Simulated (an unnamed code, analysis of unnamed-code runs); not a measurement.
# Charge state −2 of N_i (6-fold void) in AlN (P6_3mc), part 2 of 2

How does the lattice of AlN (P6_3mc) respond to N_i (6-fold void) at charge −2, and which states lie at the filling edge? The model is a cell of 72 host atoms with 1 N put in.

unnamed code; plane-wave PAW DFT, PBE; relaxation and single points of a defect supercell at fixed charge in a uniform background.

So far: The structure; Relaxing the atoms, PBE.

## Step 3: Levels and charges at this geometry

Level of this step: plane-wave PAW DFT, PBE; single point of a charged defect supercell on the structure relaxed with PBE; PAW set soft_1 (unnamed code).

The relaxed structure is kept and the sampling changed to a 2×2×2 shifted mesh. This run also reports how far each state near the gap is spread, and the spin density at the nuclei.

The sampling is now a 2×2×2 shifted mesh.

Contents of qm2_M1.point/input.yaml:

```yaml
crystal:
  checkpoint: "../qm2_M1.relax_smeared.run"
  host: checkpoint
total_charge: -2
basis:
  ecutwfc: 420
  xc_grid: 2
hamiltonian:
  xc: pbe
  pseudopotentials: { kind: paw, paw: { folder: soft_1 } }
kpoints:
  mp_grid: { grid: [2, 2, 2], shift: [0.5, 0.5, 0.5] }
magnetization:
  spin_polarized: true
  initial_magnetization: 1
  spin_locking: { lock_magnetization: hard }
scf:
  occupations: { method: fermi_dirac, width: 0.01 }
  max_iter: 80
output:
  forces: true
  eigenvalues: true
  charged_corrections:
    epsilon: [4.49, 4.49, 4.72]
    static_epsilon: [8.15, 8.15, 9.65]
    defect_position: [0.666667, 0.666667, 0.345]
  eigenstates: { localisation: true }
  populations: true
  efg: {}
checkpoint:
  read: "../qm2_M1.relax_smeared.run"
  write: "../qm2_M1.point.run"
  compress: false
  write_wavefunctions: false
  write_every: 100000
```

On the command line:

```sh
$ dft run input.yaml --threads 4 --pin off --max-ram 7536MiB --backend cpu --events-out ev --progress --plain --runs-dir out
```

Numbers of over 12 decimals in the logs are rounded to 6 here.

The program printed:

```text
[...]
crystal.checkpoint: the structure is that of <dir>, a `relax` run, at its step 10: its result, under pbe at a charge of -2 e; 73 atoms read, 0 with a starting moment; crystal.structure_sha256 for this input is
[...]
Crystal: 73 atoms, lattice volume = 766.132 Å³
Basis set: ecut = 420 eV, 14913 PW (Γ), exchange–correlation on 128×128×144 points (8 copies of the dense FFT grid, shifted against one another)
Bands: 221, of which v1, the nominal top of the filled ones, is band 148 counted from 1 (147 counted from 0)
Symmetry: 1 space group operations
[...]
k-points: 4 of 8 (time reversal used)
[...]
Starting moments: Σ|m| = 1 μB on 73 of 73 sites; this step starts from the density that it was given
[...]
iter 1 solved again at ethr=3.32e-5 eV; its pass at ethr=3.10e-3 eV (dr2=9.78e-2 eV) is discarded
[...]
SCF iter   8: F=-33632.191861 eV  HF=-33632.191861 eV  |F-HF|=1.02e-8  |Δ(HF+E_count)|=   2.19e-8  Δρ=1.12e-6 (↑1.10e-6 ↓1.12e-6)  dr2=3.87e-8  dr2_m=4.89e-10  M=1.000 μB ∫|m|=1.088 μB  ethr=3.39e-11  ⟨swp⟩=9.0  Hψ=7128  notcnv=0
SCF 1 converged in 8 iterations: F = -33632.191861 eV  dr2 = 3.87e-8
[...]
SCF converged after 8 iterations
Stability checked in part: among states of this total moment the steps that led to this state did not find it unstable. No probe was made; neither looks for a lower state of another moment (fixed_total_moment; see scf.lower_state_search)
Magnetization: 1.0000 μB (148.0000 up, 147.0000 down)
Absolute magnetization: 1.0901 μB (∫|ρ↑−ρ↓|, with the PAW one-centre terms)
[...]
Per-site moments (μB) at R_I (Å): [(-6.118729496723722e-6, 0.784501), (-8.717173326699466e-5, 0.778204), (0.00265096, 0.773554), [... 70 left out ...]
Free energy (F): -33632.191861 eV
[...]
Internal energy: -33632.191861 eV  (E = F + TS)
E sigma→0 (E₀):  -33632.191861 eV
Fermi energy:    9.305331 (↑ 10.236901, ↓ 9.186848) eV
[...]
--- Forces (eV/Å), atoms counted from 1 ---
  atom   1  Al     0.00353326    -0.00238415     0.05907132
  atom   2  Al    -0.02222412     0.01289692     0.06305846
  [... 30 atoms left out ...]
  atom  33  Al    -0.02788792     0.02076155     0.06228036
  atom  34  Al     0.04614803     0.01409100     0.02220157
  atom  35  N     -0.07806721    -0.08319850     0.03781000
  [... 5 atoms left out ...]
  atom  41  Al     0.04166403    -0.02373580     0.06097557
  [... 1 atom left out ...]
  atom  43  N     -0.01384539     0.00822257     0.04433003
  [... 14 atoms left out ...]
  atom  58  Al    -0.03388271     0.01971369     0.05527955
  [... 6 atoms left out ...]
  atom  65  Al    -0.03074548     0.01365224     0.06229428
  atom  66  Al     0.00999941    -0.04765132     0.02216077
  atom  67  N      0.03272858     0.11004251     0.03749512
  [... 5 atoms left out ...]
  atom  73  N      0.00375418    -0.00356965    -0.20039433
  max |Σ_I F_I| component: 8.93e-5 eV/Å
--- PAW observables at the nuclei: V_zz in 10²¹ V/m², potentials from the cell's mean, atoms counted from 1 ---
  [... 64 lines on atoms farther from the defect left out ...]
  atom  33  Al V_zz =    -0.776316   η = 0.6584   by run symmetry: allowed
            electrostatic potential = -1230.847193 V   contact ρ = 10125.601107 e/Å³   contact ρ_s (e/Å³): all electrons -0.030724, valence -0.031380
  atom  34  Al V_zz =    +2.130806   η = 0.3583   by run symmetry: allowed
[...]
atom  35  N  V_zz =    -3.388447   η = 0.0891   by run symmetry: allowed
[...]
atom  41  Al V_zz =    -1.591063   η = 0.5041   by run symmetry: allowed
[...]
atom  43  N  V_zz =    +2.425648   η = 0.1725   by run symmetry: allowed
[...]
atom  58  Al V_zz =    -2.641857   η = 0.2353   by run symmetry: allowed
[...]
atom  65  Al V_zz =    -0.775951   η = 0.6552   by run symmetry: allowed
[...]
atom  66  Al V_zz =    +2.130060   η = 0.3532   by run symmetry: allowed
[...]
atom  67  N  V_zz =    -3.388463   η = 0.0885   by run symmetry: allowed
[...]
atom  73  N  V_zz =    +7.517371   η = 0.1526   by run symmetry: allowed
[...]
F Makov-Payne    = n/a  (the rows are of the electrons' constant alone; dft place-levels tells what screens the charge)
[...]
--- Band table (eV; the first three rows and the last of 8) ---
[...]
[... further k-points left out ...]
--- Löwdin populations: 73 sites ---
  site symbol       q [e]    m [muB]
     0     Al      1.9465     0.0000
     1     Al      1.9428    -0.0003
  [... 30 atoms left out ...]
    32     Al      1.9578     0.0016
    33     Al      1.9512    -0.0093
    34      N      6.0296     0.0357
  [... 5 atoms left out ...]
    40     Al      1.9451    -0.0042
  [... 1 atom left out ...]
    42      N      5.9433     0.3005
  [... 14 atoms left out ...]
    57     Al      1.9349    -0.0024
  [... 6 atoms left out ...]
    64     Al      1.9578     0.0016
    65     Al      1.9512    -0.0093
    66      N      6.0295     0.0358
  [... 5 atoms left out ...]
    72      N      5.8651     0.5212
  spilling = 0.008069 (of n_electrons = 295.000000)
```

Run time: 1.9 min. Hardware: 4 threads of Arm Neoverse V1, shared host; peak memory 3.5 GiB.

The column dr2 measures how far the density is from self-consistency, as an energy; F and HF (Harris–Foulkes) agree once it is small.

Under PBE at a 2×2×2 shifted mesh the largest force component on this structure is 0.20 eV/Å, so it isn't at rest in these settings.

States next to the filling edge at the first k-point, on the run's own zero (eigenstates.tsv). The participation number counts the atoms that a state is spread over, of 73; bands count from 0.

```
spin  band  energy (eV)  occupation  participation  largest share on  share
down   141        6.750        1.00           33.4               N43   0.07
down   142        6.842        1.00           26.1               N35   0.12
down   143        6.900        1.00           21.2               N43   0.12
down   144        6.986        1.00           25.2               N67   0.10
down   145        8.462        1.00            6.1               N73   0.35
down   146        8.536        1.00            5.6               N73   0.37
down   147        9.840        0.00            4.3               N73   0.41
down   148       12.042        0.00           31.8              Al42   0.08
down   149       12.252        0.00           64.1              Al29   0.03
down   150       12.273        0.00           60.3               N56   0.03
down   151       12.460        0.00           59.9              Al26   0.03
  up   142        6.826        1.00           26.3               N35   0.11
  up   143        6.865        1.00           24.8               N67   0.10
  up   144        6.948        1.00           26.5               N67   0.10
  up   145        8.266        1.00            6.4               N73   0.34
  up   146        8.358        1.00            5.6               N73   0.37
  up   147        8.821        1.00            4.5               N73   0.39
  up   148       12.035        0.00           31.6              Al42   0.08
  up   149       12.246        0.00           64.3              Al29   0.03
  up   150       12.267        0.00           60.5               N56   0.03
  up   151       12.455        0.00           59.9              Al26   0.03
  up   152       12.529        0.00           63.1              Al14   0.03
```

Under PBE at the first k-point of a 2×2×2 shifted mesh, the highest filled state is spin up, spread over 5 of 73 atoms, and the lowest empty one, 1.02 eV above it, is spin down, spread over 4 of 73 atoms.

Valence electrons by atom (Löwdin), nearest atoms first, with the excess over far atoms of the same element, which can also hold differences between inequivalent host sites (the log counts sites from 0):

```
atom  distance from the centre (Å)  electrons  excess
 N73                          0.30      5.865  -0.162
Al65                          1.88      1.958   0.016
Al33                          1.89      1.958   0.016
Al41                          1.97      1.945   0.003
Al66                          2.19      1.951   0.009
Al34                          2.19      1.951   0.009
 N67                          2.30      6.030   0.002
 N35                          2.31      6.030   0.002
```

The largest moments in the atoms' spheres: N73 0.40, N43 0.22, N60 0.03, N67 0.03, N35 0.03, Al42 0.01 μB.

Isotropic hyperfine couplings from the contact spin densities (Fermi contact term with core polarisation, no dipolar part), the largest:

```
atom  isotope  distance from the centre (Å)  contact spin density (e/Å³)  A (MHz)
Al42     27Al                          4.07                        0.656    113.3
 N43      14N                          2.33                         1.11     53.2
Al41     27Al                          1.97                       -0.107    -18.4
 N73      14N                          0.30                        0.363     17.4
Al34     27Al                          2.19                      -0.0987    -17.0
Al66     27Al                          2.19                      -0.0987    -17.0
Al18     27Al                          4.05                       0.0729     12.6
Al26     27Al                          4.05                       0.0726     12.5
 N60      14N                          2.43                        0.208     10.0
Al58     27Al                          2.35                      -0.0363     -6.3
```

From the caveats of place-levels on the PBE run of this state at a 2×2×2 shifted mesh, each cut to its opening words:

- charge −2 (1 μB): it parts from the run at its places by a charge that spreads by about 1.5 Å along one vector (1.4 Å or more is wide), by its potential at epsilon [4.49, 4.49, [...]
- charge −2 (1 μB): its displacements don't fall off away from the defect: farther atoms stand 0.037 Å off the host's places

## Step 4: Results

```
charge                                                                 : −2
total moment                                                           : 1.00 μB, locked in the input
energy gained in the first finished relaxation of this state as set up : 6.15 eV, from the start as set up
largest displacement from the places given at the start                : 0.31 Å
neighbours of N73                                                      : Al 1.94, Al 1.98, Al 1.98, N 2.06, Al 2.09, Al 2.09 Å
correction by place-levels, image charge and alignment (PBE)           : 0.76 eV
highest filled state at the first k-point                              : spin up, spread over 5 of 73 atoms
lowest empty state at the first k-point                                : 1.02 eV above it, spin down, spread over 4 of 73 atoms
largest moment in an atom's sphere                                     : 0.40 μB on N73
```

**Reading.** At charge −2 the cell relaxes by 6.15 eV from its start (a figure that depends in part on that start) in its first finished relaxation; after the last one (PBE) atoms stand up to 0.31 Å from the places given at the start; at the first k-point the highest filled state is spread over 5 of 73 atoms and the lowest empty one lies 1.02 eV above it. place-levels (PBE) holds charge −2 at 1 μB, and puts (−2/−3) at 3.26 eV above the valence top, with a gap of 4.02 eV. The energy fell by 6.147 eV from the randomly displaced start; against the sites as typed, N73 ends farthest off, by 0.31 Å, once the mean shift is taken out. Against a neutral run at the same places, place-levels reads the difference in charge as wide (1.49 Å where it is widest against the cell, wide from 1.41 Å); the carrier so read can be that of either run. What this leaves open: PBE makes the gap too small and tends to spread out bound carriers; force components of up to 0.20 eV/Å remain in a run at the final settings.

[Logs are printed without paths, hosts, clocks, repeated set-up lines and the standing remarks that a program may print on its own settings, such as how far it seeks lower states.]

[Hosts, paths, dates, database ids (printed as entryN), source tags and the programs' standing remarks are cut or masked in the printed files.]

[A defect's name tells the site on which it was built; relaxed atoms can leave that site.]

[For some hosts the program warned that the k-mesh of the response run may be too coarse for force constants and the static dielectric constant; such warnings are not shown here.]
